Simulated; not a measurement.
## Collinear magnetic orders of CrO2

Wanted: the moments of CrO2 and the energy of each order that was tried.

Main program and level: unnamed code; PBE with U = 3.5 eV on Cr d; plane-wave spin-polarised DFT, collinear, default PAW files, self-consistent single point.

**1. The starting structure**

Symmetry: P4_2/mnm, No. 136, tetragonal system. Conventional cell: a = 4.421 Å, b = 4.421 Å, c = 2.917 Å, α = 90.00°, β = 90.00°, γ = 90.00°. Nearest to Cr lie 6 O at 1.88 to 1.92 Å. O has 3 Cr at 1.88 to 1.92 Å nearest. Farther neighbours and most contacts between anions are not listed.

**2. Order 1, typed as ferro ++**

The first start has every moment pointing the same way.

Input file input.yaml:

```yaml
crystal:
  lattice:
    - [4.421, 0.0, 0.0]
    - [0.0, 4.421, 0.0]
    - [0.0, 0.0, 2.917]
  atoms:
    - { symbol: Cr, position: [0.0, 0.0, 0.0], spin: 3.0 }
    - { symbol: Cr, position: [0.5, 0.5, 0.5], spin: 3.0 }
    - { symbol: O, position: [0.301, 0.301, 0.0] }
    - { symbol: O, position: [0.199, 0.801, 0.5] }
    - { symbol: O, position: [0.699, 0.699, 0.0] }
    - { symbol: O, position: [0.801, 0.199, 0.5] }
magnetization:
  spin_polarized: true
kpoints:
  mp_grid: { grid: [8, 8, 10] }
hamiltonian:
  xc: pbe
  hubbard: { sites: [{ species: Cr, l: d, u_eff: 3.5 }] }
scf:
  occupations: { method: fermi_dirac, width: 0.1 }
checkpoint:
  write: ground.run
  compress: false
  write_wavefunctions: false
  write_every: 100000
```

The run is started by

```
$ dft run input.yaml --threads 4 --pin off --max-ram 8192MiB --backend cpu --events-out ev --progress --plain --runs-dir out
```

Numbers of over 12 decimals in the logs are rounded to 6 here.

What it wrote:

```text
Cr: projections on atomic orbitals take those of the free atom [Ne] 3s2 3p6 3d5 4s1, of charge +0.00 (hamiltonian.pseudopotentials.projection_atoms); the dataset's partial waves leave at most 7.0e-7 of an orbital's norm unspanned inside its sphere
O: projections on atomic orbitals take those of the free atom [He] 2s2 2p4, of charge +0.00 (hamiltonian.pseudopotentials.projection_atoms); the dataset's partial waves leave at most 1.9e-8 of an orbital's norm unspanned inside its sphere
Engine: dft, aarch64-unknown-linux-gnu
Pseudopotentials: kind: paw
Pseudopotential: Cr, paw, valence charge 14, recommended cutoff 420 eV (normal), Cr.paw
Pseudopotential: O, paw, valence charge 6, recommended cutoff 420 eV (normal), O.paw
Functional definition: PBE
  parameter kappa = 0.804
  parameter beta = 0.066725
  exchange = pbe_x(kappa = kappa, mu = beta*pi^2/3)
  correlation = pbe_c(beta = beta)
Crystal: 6 atoms, lattice volume = 57.013 Å³
Basis set: ecut = 420 eV, 1121 PW (Γ)
Bands: 35, of which v1, the nominal top of the filled ones, is band 26 counted from 1 (25 counted from 0)
Symmetry: 16 space group operations
Space group: P42/mnm (ITA 136), of the structure as read, at distance tolerance 3.8e-5 Å
Magnetic group: BNS 136.495 (UNI 1155), of the structure as read, at distance tolerance 3.8e-5 Å
k-points: 90 of 640
Non-local potential: Cr, projectors of the file, l = 0: 3, l = 1: 2, l = 2: 3, l = 3: 1
Non-local potential: O, projectors of the file, l = 0: 2, l = 1: 2, l = 2: 1
PAW form: soft (Blöchl's): semilocal exchange-correlation on the pseudo side does not see the compensation charge
PAW one-centre angular grid: Cr, 590 points (default); XC on 64 Gauss nodes
PAW one-centre angular grid: O, 110 points (default); XC on 64 Gauss nodes
Initial density: superposition of atomic densities (chi_scale 0.1, normalization cell, long waves kept (reshape's long-wave potential 0.00 eV rms))
Starting moments: Σ|m| = 6 μB on 2 of 6 sites
Initial wavefunctions: pseudopotential atomic-orbital guess
Functional: x = pbe(κ = 0.804, μ = 0.219515), c = pbe(β = 0.066725)
SCF iter   1: F=—  HF=-9019.177606 eV  |F-HF|=—  |Δ(HF+E_count)|=         —  Δρ=8.08e-2 (↑8.08e-2 ↓6.44e-2)  dr2=4.82e0  dr2_m=1.64e0  M=4.000 μB ∫|m|=5.734 μB  β_m=0.30  ethr=3.10e-3  ⟨swp⟩=5.2  Hψ=20384  notcnv=0
preconditioner: auto → Kerker (q_TF=auto, 2.687 Å⁻¹)  [metal: Δε(μ)=0.006 eV  Ē_g=11.512 eV  σ=0.100 eV  W_gap=0.01  n_scr=18 (ndim 8)  ℏωp=29.5 eV  f_vac=0.000  D(μ)=1.63/eV (n_scr^D=10)]
spin=Collinear: Kerker preconditioning applied to the charge; magnetization (m = ρ↑ − ρ↓) channel mixes plain (no charge-response kernel on spin).
SCF iter   2: F=—  HF=-9019.773524 eV  |F-HF|=—  |Δ(HF+E_count)|=   5.96e-1  Δρ=4.29e-2 (↑4.29e-2 ↓4.16e-2)  dr2=6.21e-1  dr2_m=7.00e-1  M=4.000 μB ∫|m|=6.049 μB  β_m=0.30  ethr=3.10e-3  ⟨swp⟩=2.7  Hψ=12390  notcnv=0  defer=103
SCF iter   3: F=—  HF=-9020.329886 eV  |F-HF|=—  |Δ(HF+E_count)|=   5.56e-1  Δρ=3.08e-2 (↑3.08e-2 ↓2.89e-2)  dr2=2.10e-1  dr2_m=3.63e-1  M=4.000 μB ∫|m|=6.103 μB  β_m=0.30  ethr=1.19e-3  ⟨swp⟩=2.0  Hψ=8002  notcnv=0  defer=104
SCF iter   4: F=—  HF=-9020.638993 eV  |F-HF|=—  |Δ(HF+E_count)|=   3.09e-1  Δρ=2.07e-2 (↑2.07e-2 ↓1.85e-2)  dr2=2.19e-2  dr2_m=1.94e-1  M=4.000 μB ∫|m|=6.116 μB  β_m=0.30  ethr=4.04e-4  ⟨swp⟩=2.1  Hψ=11964  notcnv=0  defer=108
SCF iter   5: F=—  HF=-9020.806750 eV  |F-HF|=—  |Δ(HF+E_count)|=   1.68e-1  Δρ=1.54e-2 (↑1.54e-2 ↓1.40e-2)  dr2=6.55e-3  dr2_m=1.11e-1  M=4.000 μB ∫|m|=6.083 μB  β_m=0.30  ethr=4.22e-5  ⟨swp⟩=2.1  Hψ=11082  notcnv=0  defer=108
SCF iter   6: F=—  HF=-9020.905766 eV  |F-HF|=—  |Δ(HF+E_count)|=   9.90e-2  Δρ=1.12e-2 (↑1.03e-2 ↓1.12e-2)  dr2=8.05e-3  dr2_m=5.86e-2  M=4.000 μB ∫|m|=6.104 μB  β_m=1.00  ethr=1.26e-5  ⟨swp⟩=2.0  Hψ=12063  notcnv=0  defer=108
SCF iter   7: F=—  HF=-9020.981614 eV  |F-HF|=—  |Δ(HF+E_count)|=   7.58e-2  Δρ=3.29e-3 (↑3.29e-3 ↓1.94e-3)  dr2=8.17e-3  dr2_m=1.43e-3  M=4.000 μB ∫|m|=6.106 μB  β_m=0.30  ethr=1.26e-5  ⟨swp⟩=2.0  Hψ=12489  notcnv=0  defer=105
SCF iter   8: F=—  HF=-9021.004615 eV  |F-HF|=—  |Δ(HF+E_count)|=   2.30e-2  Δρ=2.38e-3 (↑2.38e-3 ↓1.34e-3)  dr2=1.76e-3  dr2_m=1.43e-3  M=4.000 μB ∫|m|=6.090 μB  β_m=0.30  ethr=1.26e-5  ⟨swp⟩=2.1  Hψ=9340  notcnv=0  defer=105
Mixer restart at iter 8: flushing history
spin-set hold released at iteration 8 (site moments contracting): the magnetisation degrees of freedom join the quasi-Newton model from the next iteration; the mixer history was flushed
SCF iter   9: F=—  HF=-9021.019222 eV  |F-HF|=—  |Δ(HF+E_count)|=   1.46e-2  Δρ=2.05e-3 (↑2.05e-3 ↓1.22e-3)  dr2=4.85e-4  dr2_m=1.33e-3  M=4.000 μB ∫|m|=6.078 μB  β_m=0.65  ethr=3.39e-6  ⟨swp⟩=2.6  Hψ=9037  notcnv=0  defer=107
SCF iter  10: F=—  HF=-9021.042337 eV  |F-HF|=—  |Δ(HF+E_count)|=   2.31e-2  Δρ=2.77e-3 (↑2.77e-3 ↓3.17e-4)  dr2=3.65e-3  dr2_m=1.13e-3  M=4.000 μB ∫|m|=6.003 μB  β_m=0.64  ethr=9.33e-7  ⟨swp⟩=2.0  Hψ=10987  notcnv=0  defer=107
SCF iter  11: F=—  HF=-9021.042380 eV  |F-HF|=—  |Δ(HF+E_count)|=   4.36e-5  Δρ=9.02e-4 (↑6.47e-4 ↓9.02e-4)  dr2=1.69e-4  dr2_m=2.50e-4  M=4.000 μB ∫|m|=6.002 μB  β_m=0.82  ethr=9.33e-7  ⟨swp⟩=2.0  Hψ=11188  notcnv=0  defer=109
SCF iter  12: F=—  HF=-9021.042580 eV  |F-HF|=—  |Δ(HF+E_count)|=   2.00e-4  Δρ=1.98e-4 (↑1.91e-4 ↓1.98e-4)  dr2=4.96e-6  dr2_m=1.69e-5  M=4.000 μB ∫|m|=5.984 μB  β_m=0.91  ethr=3.26e-7  ⟨swp⟩=2.5  Hψ=10837  notcnv=0  defer=110
SCF iter  13: F=—  HF=-9021.042598 eV  |F-HF|=—  |Δ(HF+E_count)|=   1.81e-5  Δρ=1.30e-4 (↑1.30e-4 ↓4.42e-5)  dr2=5.81e-6  dr2_m=3.28e-6  M=4.000 μB ∫|m|=5.977 μB  β_m=0.96  ethr=9.53e-9  ⟨swp⟩=2.0  Hψ=11047  notcnv=0  defer=110
SCF iter  14: F=—  HF=-9021.042600 eV  |F-HF|=—  |Δ(HF+E_count)|=   2.10e-6  Δρ=6.29e-5 (↑6.29e-5 ↓1.60e-5)  dr2=2.81e-6  dr2_m=4.01e-7  M=4.000 μB ∫|m|=5.975 μB  β_m=0.98  ethr=9.53e-9  ⟨swp⟩=2.5  Hψ=10378  notcnv=0  defer=110
SCF iter  15: F=-9021.042600 eV  HF=-9021.042600 eV  |F-HF|=4.43e-8  |Δ(HF+E_count)|=   2.41e-7  Δρ=8.31e-6 (↑8.31e-6 ↓3.31e-6)  dr2=6.44e-8  dr2_m=7.23e-9  M=4.000 μB ∫|m|=5.975 μB  ethr=1.92e-10  ⟨swp⟩=1.8  Hψ=15651  notcnv=0
SCF 1 converged in 15 iterations: F = -9021.042600 eV  dr2 = 6.44e-8
  greatest PAW one-centre occupation: 1.000 electrons in one spin orbital (limit 2), on the Cr atom at site 1 (counted from 0), in its partial waves of l = 0
SCF converged after 15 iterations
Magnetization: 4.0000 μB (28.0000 up, 24.0000 down)
Absolute magnetization: 5.9746 μB (∫|ρ↑−ρ↓|, with the PAW one-centre terms)
Spin contamination: 0.4884 ħ² per cell (⟨S²⟩ above its minimum at these occupations)
Per-site moments (μB) at R_I (Å): [(1.984874, 0.776294), (1.984874, 0.776294), (-0.220862, 0.776294), (-0.220862, 0.776294), (-0.220862, 0.776294), (-0.220862, 0.776294)]
Free energy (F): -9021.042600 eV
Harris-Foulkes:  -9021.042600 eV  (|F-HF|=4.43e-8)
Internal energy: -9021.004981 eV  (E = F + TS)
E sigma→0 (E₀):  -9021.023791 eV
Entropy (-TS):   -0.037619 eV (-6.270 meV/atom)
Fermi energy:    10.375434 eV
--- Per-component energies (eV) ---
  E_band       = -507.226930
  E_kinetic    = 1378.838892
  E_local      = -4412.410938  (includes V_loc(G=0)·N_el)
  E_nonlocal   = 346.632576
  E_hartree    = 1762.626033
  E_xc         = -572.297910
  E_vxc        = -730.036409  (∫ρ·V_xc dr)
  E_hubbard    = 5.341776  (on-site DFT+U / exact-exchange correction)
  E_vhub       = -4.274124  (the Hubbard potential's part of the band-sum identity)
  E_paw        = -3017.603940  (= ΣΔE_a)
  E_vpaw       = -611.253884  (= ΣTr[D̂ρ^β])
  E_aug_tail   = 0.010982  (compensation charges beyond the density's cutoff)
  E_ewald      = -4512.142452
  E_smearing   = -0.037619  (= −TS)
  E_closure    = -0.000000  (closes the sum)
  Σ components = -9021.042600   (vs F -9021.042600, Δ=0.00e0)
Occupation matrices written to <dir>
```

The job ended after 7.8 s (4 threads of Arm Neoverse V2, shared host; peak memory 0.61 GiB; 28 s of CPU time).

Reading the cycles: dr2 is the Hartree energy of the density residual (eV), the measure of convergence; HF is the Harris–Foulkes estimate of the energy, which meets the free energy F at convergence.

Site moment by atom:

```
atom  site moment (μB)
 Cr1              1.98
 Cr2              1.98
  O3             -0.22
  O4             -0.22
  O5             -0.22
  O6             -0.22
```

The run ends ferromagnetic, with moments up to 1.98 μB.

**3. Order 2, typed as antiferro +−**

Opposed moments come next; the k mesh has the same density, so that energies compare.

The shells start from the occupation matrices of the lowest run so far, in the hope that the orders share one orbital state.

Input file input.yaml:

```yaml
crystal:
  lattice:
    - [4.421, 0.0, 0.0]
    - [0.0, 4.421, 0.0]
    - [0.0, 0.0, 2.917]
  atoms:
    - { symbol: Cr, position: [0.0, 0.0, 0.0], spin: 3.0 }
    - { symbol: Cr, position: [0.5, 0.5, 0.5], spin: -3.0 }
    - { symbol: O, position: [0.301, 0.301, 0.0] }
    - { symbol: O, position: [0.199, 0.801, 0.5] }
    - { symbol: O, position: [0.699, 0.699, 0.0] }
    - { symbol: O, position: [0.801, 0.199, 0.5] }
magnetization:
  spin_polarized: true
kpoints:
  mp_grid: { grid: [8, 8, 10] }
hamiltonian:
  xc: pbe
  hubbard:
    occupation_matrices:
      a0_more:
        matrix:
          - [0.809, 0.0, 0.0, 0.0, 0.2565]
          - [0.0, 0.6365, 0.2449, 0.0, 0.0]
          - [0.0, 0.2449, 0.6365, 0.0, 0.0]
          - [0.0, 0.0, 0.0, 0.69, 0.0]
          - [0.2565, 0.0, 0.0, 0.0, 0.5918]
      a0_less:
        matrix:
          - [0.1461, 0.0, 0.0, 0.0, -0.0934]
          - [0.0, 0.2021, -0.0849, 0.0, 0.0]
          - [0.0, -0.0849, 0.2021, 0.0, 0.0]
          - [0.0, 0.0, 0.0, 0.1287, 0.0]
          - [-0.0934, 0.0, 0.0, 0.0, 0.2309]
      a1_more:
        matrix:
          - [0.809, 0.0, 0.0, 0.0, -0.2565]
          - [0.0, 0.6365, -0.2449, 0.0, 0.0]
          - [0.0, -0.2449, 0.6365, 0.0, 0.0]
          - [0.0, 0.0, 0.0, 0.69, 0.0]
          - [-0.2565, 0.0, 0.0, 0.0, 0.5918]
      a1_less:
        matrix:
          - [0.1461, 0.0, 0.0, 0.0, 0.0934]
          - [0.0, 0.2021, 0.0849, 0.0, 0.0]
          - [0.0, 0.0849, 0.2021, 0.0, 0.0]
          - [0.0, 0.0, 0.0, 0.1287, 0.0]
          - [0.0934, 0.0, 0.0, 0.0, 0.2309]
    sites:
      - { site: 0, l: d, u_eff: 3.5, starting_ns: [{ spin: up, occupation_matrix: a0_more }, { spin: down, occupation_matrix: a0_less }] }
      - { site: 1, l: d, u_eff: 3.5, starting_ns: [{ spin: up, occupation_matrix: a1_less }, { spin: down, occupation_matrix: a1_more }] }
scf:
  occupations: { method: fermi_dirac, width: 0.1 }
  lower_state_search: "off"
checkpoint:
  write: ground.run
  compress: false
  write_wavefunctions: false
  write_every: 100000
```

What it wrote:

```text
[...]
Crystal: 6 atoms, lattice volume = 57.013 Å³
Basis set: ecut = 420 eV, 1121 PW (Γ)
Bands: 35, of which v1, the nominal top of the filled ones, is band 26 counted from 1 (25 counted from 0)
Symmetry: 8 space group operations
[...]
k-points: 126 of 640
[...]
Starting moments: Σ|m| = 6 μB on 2 of 6 sites
Starting magnetic order: altermagnet, d-wave, planar spin-momentum locking; spin-degenerate planes through Γ normal to [0 1 0], [1 0 0] of the run's lattice
[...]
SCF iter   1: F=—  HF=-9020.061575 eV  |F-HF|=—  |Δ(HF+E_count)|=         —  Δρ=8.50e-2 (↑8.50e-2 ↓8.50e-2)  dr2=7.44e0  dr2_m=1.99e0  M=0.000 μB ∫|m|=4.750 μB  β_m=0.30  ethr=3.10e-3  ⟨swp⟩=4.5  Hψ=28309  notcnv=0  defer=121
[...]
SCF iter  17: F=-9020.499603 eV  HF=-9020.499603 eV  |F-HF|=2.69e-8  |Δ(HF+E_count)|=   1.83e-7  Δρ=8.68e-6 (↑8.68e-6 ↓7.07e-6)  dr2=3.34e-8  dr2_m=2.19e-8  M=-0.000 μB ∫|m|=4.451 μB  ethr=1.92e-10  ⟨swp⟩=1.0  Hψ=23574  notcnv=0
SCF 1 converged in 17 iterations: F = -9020.499603 eV  dr2 = 3.34e-8
[...]
SCF converged after 17 iterations
Magnetization: -0.0000 μB (26.0000 up, 26.0000 down)
Absolute magnetization: 4.4578 μB (∫|ρ↑−ρ↓|, with the PAW one-centre terms)
[...]
Per-site moments (μB) at R_I (Å): [(1.732269, 0.776294), (-1.732299, 0.776294), (-0.00108168, 0.776294), (0.00108881, 0.776294), (-0.00108168, 0.776294), (0.00108881, 0.776294)]
Free energy (F): -9020.499603 eV
[...]
Internal energy: -9020.451438 eV  (E = F + TS)
E sigma→0 (E₀):  -9020.475521 eV
Entropy (-TS):   -0.048165 eV (-8.027 meV/atom)
Fermi energy:    10.347028 eV
[...]
--- Specified on-site occupations, and those of the state reported ---
  electrons in the specified blocks: 8.5474 specified, 8.4732 found
  site 0 (l=d) ↑: largest change of an orbital's occupation 0.2393; electrons 3.3638 specified, 3.1571 found; spectral distance 0.2499
  site 1 (l=d) ↓: largest change of an orbital's occupation 0.2393; electrons 3.3638 specified, 3.1572 found; spectral distance 0.2499
[...]
Occupation matrices written to <dir>
```

Run time: 11 s. Hardware: 4 threads; peak memory 0.69 GiB; 43 s of CPU time.

Site moment by atom:

```
atom  site moment (μB)
 Cr1              1.73
 Cr2             -1.73
  O3              0.00
  O4              0.00
  O5              0.00
  O6              0.00
```

The run ends antiferromagnetic, with moments up to 1.73 μB, 90.5 meV an atom above the first run in free energy.

**4. Run 3 (antiferro q=(0,1/2,0) +−+−)**

Wavevectors q are in fractions of the reciprocal vectors of the first cell as typed.

The shells start from the occupation matrices of the lowest run so far, in the hope that the orders share one orbital state.

The cell is doubled to 12 atoms to hold this order.

input.yaml, as its differences from that of step 3:

```diff
@@ -3,3 +3,3 @@
     - [4.421, 0.0, 0.0]
-    - [0.0, 4.421, 0.0]
+    - [0.0, 8.842, 0.0]
     - [0.0, 0.0, 2.917]
@@ -7,7 +7,13 @@
     - { symbol: Cr, position: [0.0, 0.0, 0.0], spin: 3.0 }
-    - { symbol: Cr, position: [0.5, 0.5, 0.5], spin: -3.0 }
-    - { symbol: O, position: [0.301, 0.301, 0.0] }
-    - { symbol: O, position: [0.199, 0.801, 0.5] }
-    - { symbol: O, position: [0.699, 0.699, 0.0] }
-    - { symbol: O, position: [0.801, 0.199, 0.5] }
+    - { symbol: Cr, position: [0.0, 0.5, 0.0], spin: -3.0 }
+    - { symbol: Cr, position: [0.5, 0.25, 0.5], spin: 3.0 }
+    - { symbol: Cr, position: [0.5, 0.75, 0.5], spin: -3.0 }
+    - { symbol: O, position: [0.301, 0.1505, 0.0] }
+    - { symbol: O, position: [0.301, 0.6505, 0.0] }
+    - { symbol: O, position: [0.199, 0.4005, 0.5] }
+    - { symbol: O, position: [0.199, 0.9005, 0.5] }
+    - { symbol: O, position: [0.699, 0.3495, 0.0] }
+    - { symbol: O, position: [0.699, 0.8495, 0.0] }
+    - { symbol: O, position: [0.801, 0.0995, 0.5] }
+    - { symbol: O, position: [0.801, 0.5995, 0.5] }
 magnetization:
@@ -15,3 +21,3 @@
 kpoints:
-  mp_grid: { grid: [8, 8, 10] }
+  mp_grid: { grid: [8, 4, 10] }
 hamiltonian:
@@ -50,3 +56,5 @@
       - { site: 0, l: d, u_eff: 3.5, starting_ns: [{ spin: up, occupation_matrix: a0_more }, { spin: down, occupation_matrix: a0_less }] }
-      - { site: 1, l: d, u_eff: 3.5, starting_ns: [{ spin: up, occupation_matrix: a1_less }, { spin: down, occupation_matrix: a1_more }] }
+      - { site: 1, l: d, u_eff: 3.5, starting_ns: [{ spin: up, occupation_matrix: a0_less }, { spin: down, occupation_matrix: a0_more }] }
+      - { site: 2, l: d, u_eff: 3.5, starting_ns: [{ spin: up, occupation_matrix: a1_more }, { spin: down, occupation_matrix: a1_less }] }
+      - { site: 3, l: d, u_eff: 3.5, starting_ns: [{ spin: up, occupation_matrix: a1_less }, { spin: down, occupation_matrix: a1_more }] }
 scf:
```

What it wrote:

```text
[...]
Crystal: 12 atoms, lattice volume = 114.027 Å³
Basis set: ecut = 420 eV, 2223 PW (Γ)
Bands: 70, of which v1, the nominal top of the filled ones, is band 52 counted from 1 (51 counted from 0)
Symmetry: 4 space group operations
[...]
k-points: 90 of 320 (time reversal used)
[...]
Starting moments: Σ|m| = 12 μB on 4 of 12 sites
[...]
Free energy (F): -18041.552656 eV
[...]
Internal energy: -18041.474105 eV  (E = F + TS)
E sigma→0 (E₀):  -18041.513380 eV
Entropy (-TS):   -0.078551 eV (-6.546 meV/atom)
Fermi energy:    10.191008 eV
[...]
--- Specified on-site occupations, and those of the state reported ---
  electrons in the specified blocks: 17.0948 specified, 17.0847 found
[...]
Occupation matrices written to <dir>
[key lines of the parts left out:]
SCF converged after 16 iterations
Magnetization: 0.0000 μB (52.0000 up, 52.0000 down)
```

Run time: 32 s. Hardware: 4 threads; peak memory 1.2 GiB; 2.1 min of CPU time.

Site moment by atom:

```
atom  site moment (μB)
 Cr1              1.90
 Cr2             -1.90
 Cr3              1.90
 Cr4             -1.90
  O5             -0.24
  O6              0.24
  O7              0.04
  O8             -0.04
  O9             -0.04
 O10              0.04
 O11             -0.24
 O12              0.24
```

The run ends antiferromagnetic, with moments up to 1.90 μB, 44.4 meV an atom above the first run in free energy.

**5. Run 4 (antiferro q=(0,0,1/2) +−+−)**

A self-consistent run from these starting moments shows which magnetic state they lead to.

To compare like with like, the orbital state of the lowest run so far is carried over.

This order needs a doubled cell of 12 atoms.

This run holds the same structure in another cell (b 8.842 → 4.421 Å, c 2.917 → 5.834 Å).

input.yaml, the sections that differ from step 4:

```yaml
crystal:
  lattice:
    - [4.421, 0.0, 0.0]
    - [0.0, 4.421, 0.0]
    - [0.0, 0.0, 5.834]
  atoms:
    - { symbol: Cr, position: [0.0, 0.0, 0.0], spin: 3.0 }
    - { symbol: Cr, position: [0.0, 0.0, 0.5], spin: -3.0 }
    - { symbol: Cr, position: [0.5, 0.5, 0.25], spin: 3.0 }
    - { symbol: Cr, position: [0.5, 0.5, 0.75], spin: -3.0 }
    - { symbol: O, position: [0.301, 0.301, 0.0] }
    - { symbol: O, position: [0.301, 0.301, 0.5] }
    - { symbol: O, position: [0.199, 0.801, 0.25] }
    - { symbol: O, position: [0.199, 0.801, 0.75] }
    - { symbol: O, position: [0.699, 0.699, 0.0] }
    - { symbol: O, position: [0.699, 0.699, 0.5] }
    - { symbol: O, position: [0.801, 0.199, 0.25] }
    - { symbol: O, position: [0.801, 0.199, 0.75] }
kpoints:
  mp_grid: { grid: [8, 8, 5] }
# magnetization, hamiltonian, scf, checkpoint: as in step 4
```

What it wrote:

```text
[...]
Crystal: 12 atoms, lattice volume = 114.027 Å³
Basis set: ecut = 420 eV, 2259 PW (Γ)
Bands: 70, of which v1, the nominal top of the filled ones, is band 52 counted from 1 (51 counted from 0)
Symmetry: 8 space group operations
[...]
k-points: 45 of 320 (time reversal used)
[...]
Starting moments: Σ|m| = 12 μB on 4 of 12 sites
[...]
Free energy (F): -18041.253333 eV
[...]
Internal energy: -18041.180257 eV  (E = F + TS)
E sigma→0 (E₀):  -18041.216795 eV
Entropy (-TS):   -0.073076 eV (-6.090 meV/atom)
Fermi energy:    10.174690 eV
[...]
--- Specified on-site occupations, and those of the state reported ---
  electrons in the specified blocks: 17.0948 specified, 16.9906 found
[...]
Occupation matrices written to <dir>
[key lines of the parts left out:]
SCF converged after 15 iterations
Magnetization: 0.0000 μB (52.0000 up, 52.0000 down)
```

Wall time 15 s (4 threads); peak memory 0.81 GiB; 59 s of CPU time.

The run ends antiferromagnetic, with moments up to 1.82 μB, 69.3 meV an atom above the first run in free energy.

[end of part 1 of 2]

[Logs and program files are shortened in this print: banners, set-up blocks, solver, clock and traceback lines can be left out without a mark of their own.]

[Logs are printed without paths, hosts, clocks, repeated set-up lines and the standing remarks that a program may print on its own settings, such as how far it seeks lower states.]

[Hosts, paths, dates, database ids (printed as entryN), source tags and the programs' standing remarks are cut or masked in the printed files.]

[Where a cell is said to come from a database of computed structures, the database is the Materials Project.]
